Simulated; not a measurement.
Computed results, one entry a study.

```json
{"subject": "Lattice dynamics of In2Au (Fm-3m)", "lattice_ang": [[0.0, 3.2692, 3.2692], [3.2692, 0.0, 3.2692], [3.2692, 3.2692, 0.0]], "atoms": [["In", 0.25, 0.25, 0.25], ["In", 0.75, 0.75, 0.75], ["Au", 0.0, 1.0, 1.0]], "method": "DFT PBEsol, scalar-relativistic, plane waves, PAW; PAW set soft_1", "program": "unnamed code", "settings_of_one_run": "cutoff 420 eV, 12×12×12 k-mesh, 4×4×4 q-mesh, Methfessel-Paxton occupations, smearing width 0.2 eV, PAW set soft 1", "cost": "4 runs, 13 min in all on 4 threads of Arm Neoverse V2, shared host (the runs of this entry)", "notes": "The database entry behind the starting cell differs from later determinations by our own check (0.1 to 0.3 % short, probably kX units). The program’s warnings: eigensolver not converged. With no gap, or one that is small against the smearing, the frequencies hang on the k mesh and the smearing, most of all near Kohn anomalies. The phonon runs are without spin polarisation, although the cell has an odd electron count. Spin-orbit coupling is left out, which can matter for the heavy elements here. The PAW files were made for PBE and serve the other functionals too. A phonon run warned that its eigensolver left some bands unconverged in a pass. These are harmonic frequencies at zero temperature: anharmonic shifts, linewidths and thermal expansion are left out.", "results": {"space_group_after_relaxation_within_0p01_a": "Fm-3m", "volume_per_atom": "23.3 Å³", "electronic_character": "no gap on this mesh", "highest_optical_mode_at_the_zone_centre_no_lo_to_term": "121 cm⁻¹", "lowest_optical_zone_centre_mode": "116 cm⁻¹", "lowest_mode_on_the_q_mesh_acoustic_modes_at_gamma_apart": "26.1 cm⁻¹", "highest_frequency_on_the_path_or_at_a_solved_wavevector": "149 cm⁻¹", "zero_point_energy_per_atom": "17.7 meV", "heat_capacity_at_300_k": "24.5 J/(mol atoms K)", "vibrational_entropy_at_300_k": "47.1 J/(mol atoms K)", "debye_temperature_second_moment": "189 K", "imaginary_modes_on_the_4x4x4_q_mesh": "none"}}
```

[Logs are printed without paths, hosts, clocks, repeated set-up lines and the standing remarks that a program may print on its own settings, such as how far it seeks lower states.]

[Hosts, paths, dates, database ids (printed as entryN), source tags and the programs' standing remarks are cut or masked in the printed files.]
